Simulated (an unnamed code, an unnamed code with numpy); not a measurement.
# SiO2: deformation potentials from strained cells, part 2 of 2

What does a small strain do to the gap and valleys of SiO2? The cell was relaxed beforehand at this level; its volume lies 1.6 % over that of the starting entry.

unnamed code; DFT PBEsol, scalar-relativistic, plane waves, PAW; PAW set soft_1.

So far. Step 5 (Strained cell: uniform, -0.5 %): The pressure is 0.50 GPa.

**8. Strained cell: along z, +0.5 %**

A stretch along z gives the potentials and stresses for that axis.

The cell differs from the one that the last finished run ended in (a 4.925 → 4.950 Å, c 5.442 → 5.469 Å; other edges change by under 0.2 %).

Contents of input.yaml:

```yaml
crystal:
  lattice:
    - [4.949705659, 0.0, 0.0]
    - [-2.4748528295, 4.2865708419, 0.0]
    - [0.0, 0.0, 5.46945285]
  atoms:
    - { symbol: Si, position: [0.5295673302, 0.5295673302, 0.0] }
    - { symbol: Si, position: [0.0, 0.4704326698, 0.6666666667] }
    - { symbol: Si, position: [0.4704326698, 0.0, 0.3333333333] }
    - { symbol: O, position: [0.2668160418, 0.4125625775, 0.7856153131] }
    - { symbol: O, position: [0.5874374225, 0.8542534643, 0.1189486464] }
    - { symbol: O, position: [0.1457465357, 0.7331839582, 0.4522819798] }
    - { symbol: O, position: [0.4125625775, 0.2668160418, 0.2143846869] }
    - { symbol: O, position: [0.7331839582, 0.1457465357, 0.5477180202] }
    - { symbol: O, position: [0.8542534643, 0.5874374225, 0.8810513536] }
kpoints:
  mp_grid: { grid: [6, 6, 4] }
hamiltonian:
  xc: pbesol
  pseudopotentials: { kind: paw, paw: { folder: soft_1 }, xc_functional: pbe }
scf:
  occupations: { method: gaussian, width: 0.01 }
  n_extra_bands: 9
output:
  forces: true
  stress: true
  eigenvalues: true
  eigenstates: { kpoints: [[0.0, 0.0, 0.0], [0.333333333, 0.333333333, 0.0]] }
  write_potential: true
  volumetric_format: npy
basis:
  ecutwfc: 600.0
relax:
  adjacent_minimum: "off"
  f_tol: 0.002
  max_steps: 30
```

On the command line:

```bash
$ dft run input.yaml --threads 4 --pin off --max-ram 10240MiB --backend cpu --events-out ev --progress --plain --runs-dir out
```

Numbers of over 12 decimals in the logs are rounded to 6 here.

Output:

```text
[...]
Crystal: 9 atoms, lattice volume = 116.047 Å³
Basis set: ecut = 600 eV, 3861 PW (Γ), exchange–correlation on 80×80×90 points (8 copies of the dense FFT grid, shifted against one another)
Bands: 33, of which v1, the nominal top of the filled ones, is band 24 counted from 1 (23 counted from 0)
Symmetry: 6 space group operations
[...]
- { symbol: Si, position: [0.0, 0.471383, 0.666667] }
    - { symbol: Si, position: [0.471383, 0, 0.333333] }
    - { symbol: O, position: [0.265343, 0.412793, 0.787137] }
    - { symbol: O, position: [0.587207, 0.852551, 0.120471] }
    - { symbol: O, position: [0.147449, 0.734657, 0.453804] }
    - { symbol: O, position: [0.412793, 0.265343, 0.212863] }
    - { symbol: O, position: [0.734657, 0.147449, 0.546196] }
    - { symbol: O, position: [0.852551, 0.587207, 0.879529] }
[key lines of the parts left out:]
SCF converged after 4 iterations
Free energy (F): -5239.904835 eV
Fermi energy:    5.047838 eV
P = ⅓ Tr σ = -0.1734 GPa (-1.734 kbar)
```

Elapsed: 15 s, on 4 threads of Arm Neoverse V2, shared host; peak memory 0.5 GiB.

From the run's Fermi level; bands 1 to 24 are filled. Levels at the listed points:

| k1 | k2 | k3 | band 22 (eV) | band 23 (eV) | band 24 (eV) | band 25 (eV) | band 26 (eV) | band 27 (eV) |
| --- | --- | --- | --- | --- | --- | --- | --- | --- |
| 0 | 0 | 0 | -3.494 | -3.169 | -3.169 | 2.856 | 6.195 | 6.195 |
| 0.3333 | 0.3333 | 0 | -3.285 | -3.285 | -2.856 | 5.746 | 5.746 | 6.279 |

**9. Strained cell: along z, -0.5 %**

The same strain reversed: the difference of the two runs gives the linear term.

The cell differs from the one that the last finished run ended in (c 5.469 → 5.415 Å).

input.yaml, as its differences from that of step 8:

```diff
@@ -4,3 +4,3 @@
     - [-2.4748528295, 4.2865708419, 0.0]
-    - [0.0, 0.0, 5.46945285]
+    - [0.0, 0.0, 5.4150304336]
   atoms:
```

Output:

```text
[...]
Crystal: 9 atoms, lattice volume = 114.892 Å³
Basis set: ecut = 600 eV, 3837 PW (Γ), exchange–correlation on 80×80×90 points (8 copies of the dense FFT grid, shifted against one another)
Bands: 33, of which v1, the nominal top of the filled ones, is band 24 counted from 1 (23 counted from 0)
Symmetry: 6 space group operations
[...]
- { symbol: Si, position: [-2.7755575615628914e-17, 0.469518, 0.666667] }
    - { symbol: Si, position: [0.469518, 0, 0.333333] }
    - { symbol: O, position: [0.268214, 0.412318, 0.784122] }
    - { symbol: O, position: [0.587682, 0.855897, 0.117456] }
    - { symbol: O, position: [0.144103, 0.731786, 0.450789] }
    - { symbol: O, position: [0.412318, 0.268214, 0.215878] }
    - { symbol: O, position: [0.731786, 0.144103, 0.549211] }
    - { symbol: O, position: [0.855897, 0.587682, 0.882544] }
[key lines of the parts left out:]
SCF converged after 6 iterations
Free energy (F): -5239.904814 eV
Fermi energy:    5.155414 eV
P = ⅓ Tr σ = 0.1766 GPa (1.766 kbar)
```

Run time: 15 s. Hardware: 4 threads; peak memory 0.5 GiB; 57 s of CPU time.

From the run's Fermi level; bands 1 to 24 are filled. Levels at the listed points:

```
    k1      k2  k3  band 22 (eV)  band 23 (eV)  band 24 (eV)  band 25 (eV)  band 26 (eV)  band 27 (eV)
     0       0   0        -3.595        -3.178        -3.178         2.865         6.199         6.199
0.3333  0.3333   0        -3.291        -3.291        -2.865         5.763         5.763         6.294
```

**10. Deformation potentials**

Levels of different cells share no zero. Differences between bands need none; single edges are taken against the potential at the nuclei.

This step: DFT PBEsol, scalar-relativistic, plane waves, PAW; PAW set soft_1 (unnamed code with numpy post-processing).

Numbers from this step:

| Item | Value |
| --- | --- |
| modulus for uniform scaling (Voigt) | 31.8 GPa |
| conduction volume potential | -1.456 eV, from the electrostatic potential at the nuclei |
| valence volume potential | 0.91 eV, from the electrostatic potential at the nuclei |
| longitudinal constants | 75.7, 75.7, 91.1 GPa, along x, y and z of the run's Cartesian frame, ions relaxed |
| effective acoustic potentials | 1.51, 0.88 eV, electrons and holes, as the scattering model takes them: the volume part, with a shear part where a uniaxial potential or b and d were obtained; below cubic symmetry the r.m.s. over the strain directions that were run, each counted once |
| bulk modulus | 31.5 GPa |
| volume deformation potential of the gap | -2.366 eV, dE_gap/dlnV |
| pressure coefficient of the gap | 76.3 meV/GPa |

Central differences at +-0.005; hydro per unit volume strain; mean over a degenerate set; potential at the nuclei: smooth potential under a Gaussian of 0.2 Å, mean over atoms; neither reference gives absolute potentials. Deformation, by row:

| strain | band | point | kx (Å⁻¹) | ky (Å⁻¹) | kz (Å⁻¹) | dE/d(strain), from the electrostatic potential at the nuclei (eV) | the same from the deepest semicore band (eV) | lowest branch less the mean (eV) | highest branch less the mean (eV) |
| --- | --- | --- | --- | --- | --- | --- | --- | --- | --- |
| hydro | conduction | Γ | 0 | 0 | 0 | -1.456 | - | - | - |
| hydro | valence | K | -0.846 | 0 | 0 | 0.91 | - | - | - |
| xx | conduction | Γ | 0 | 0 | 0 | -1.347 | - | - | - |
| xx | valence | K | -0.846 | 0 | 0 | 1.216 | - | - | - |
| zz | conduction | Γ | 0 | 0 | 0 | -1.663 | - | - | - |
| zz | valence | K | -0.846 | 0 | 0 | 0.275 | - | - | - |

One per cent more volume, by uniform scaling, moves the gap of 5.72 eV by -24 meV.

**11. Outcome**

```
modulus for uniform scaling (Voigt)     : 31.8 GPa
conduction volume potential             : -1.456 eV, from the electrostatic potential at the nuclei
valence volume potential                : 0.91 eV, from the electrostatic potential at the nuclei
longitudinal constants                  : 75.7, 75.7, 91.1 GPa, along x, y and z of the run's Cartesian frame, ions relaxed
effective acoustic potentials           : 1.51, 0.88 eV, electrons and holes, as the scattering model takes them: the volume part, with a shear part where a uniaxial potential or b and d were obtained; below cubic symmetry the r.m.s. over the strain directions that were run, each counted once
bulk modulus                            : 31.5 GPa
volume deformation potential of the gap : -2.366 eV, dE_gap/dlnV
pressure coefficient of the gap         : 76.3 meV/GPa
```

In words: The gap changes by -2.37 eV per unit of uniform volume strain, and by 76 meV per GPa of hydrostatic pressure. Uniform shrinking of the cell opens the gap. Differences between bands need no reference. Shifts of a single edge depend on the reference, and the one used here is not absolute. The PAW files were made for PBE, whichever functional acts on the valence electrons.

[Launcher and loader lines and one remark on files are left out of these logs.]

[Logs are printed without paths, hosts, clocks, repeated set-up lines and the standing remarks that a program may print on its own settings, such as how far it seeks lower states.]

[Hosts, paths, dates, database ids (printed as entryN), source tags and the programs' standing remarks are cut or masked in the printed files.]
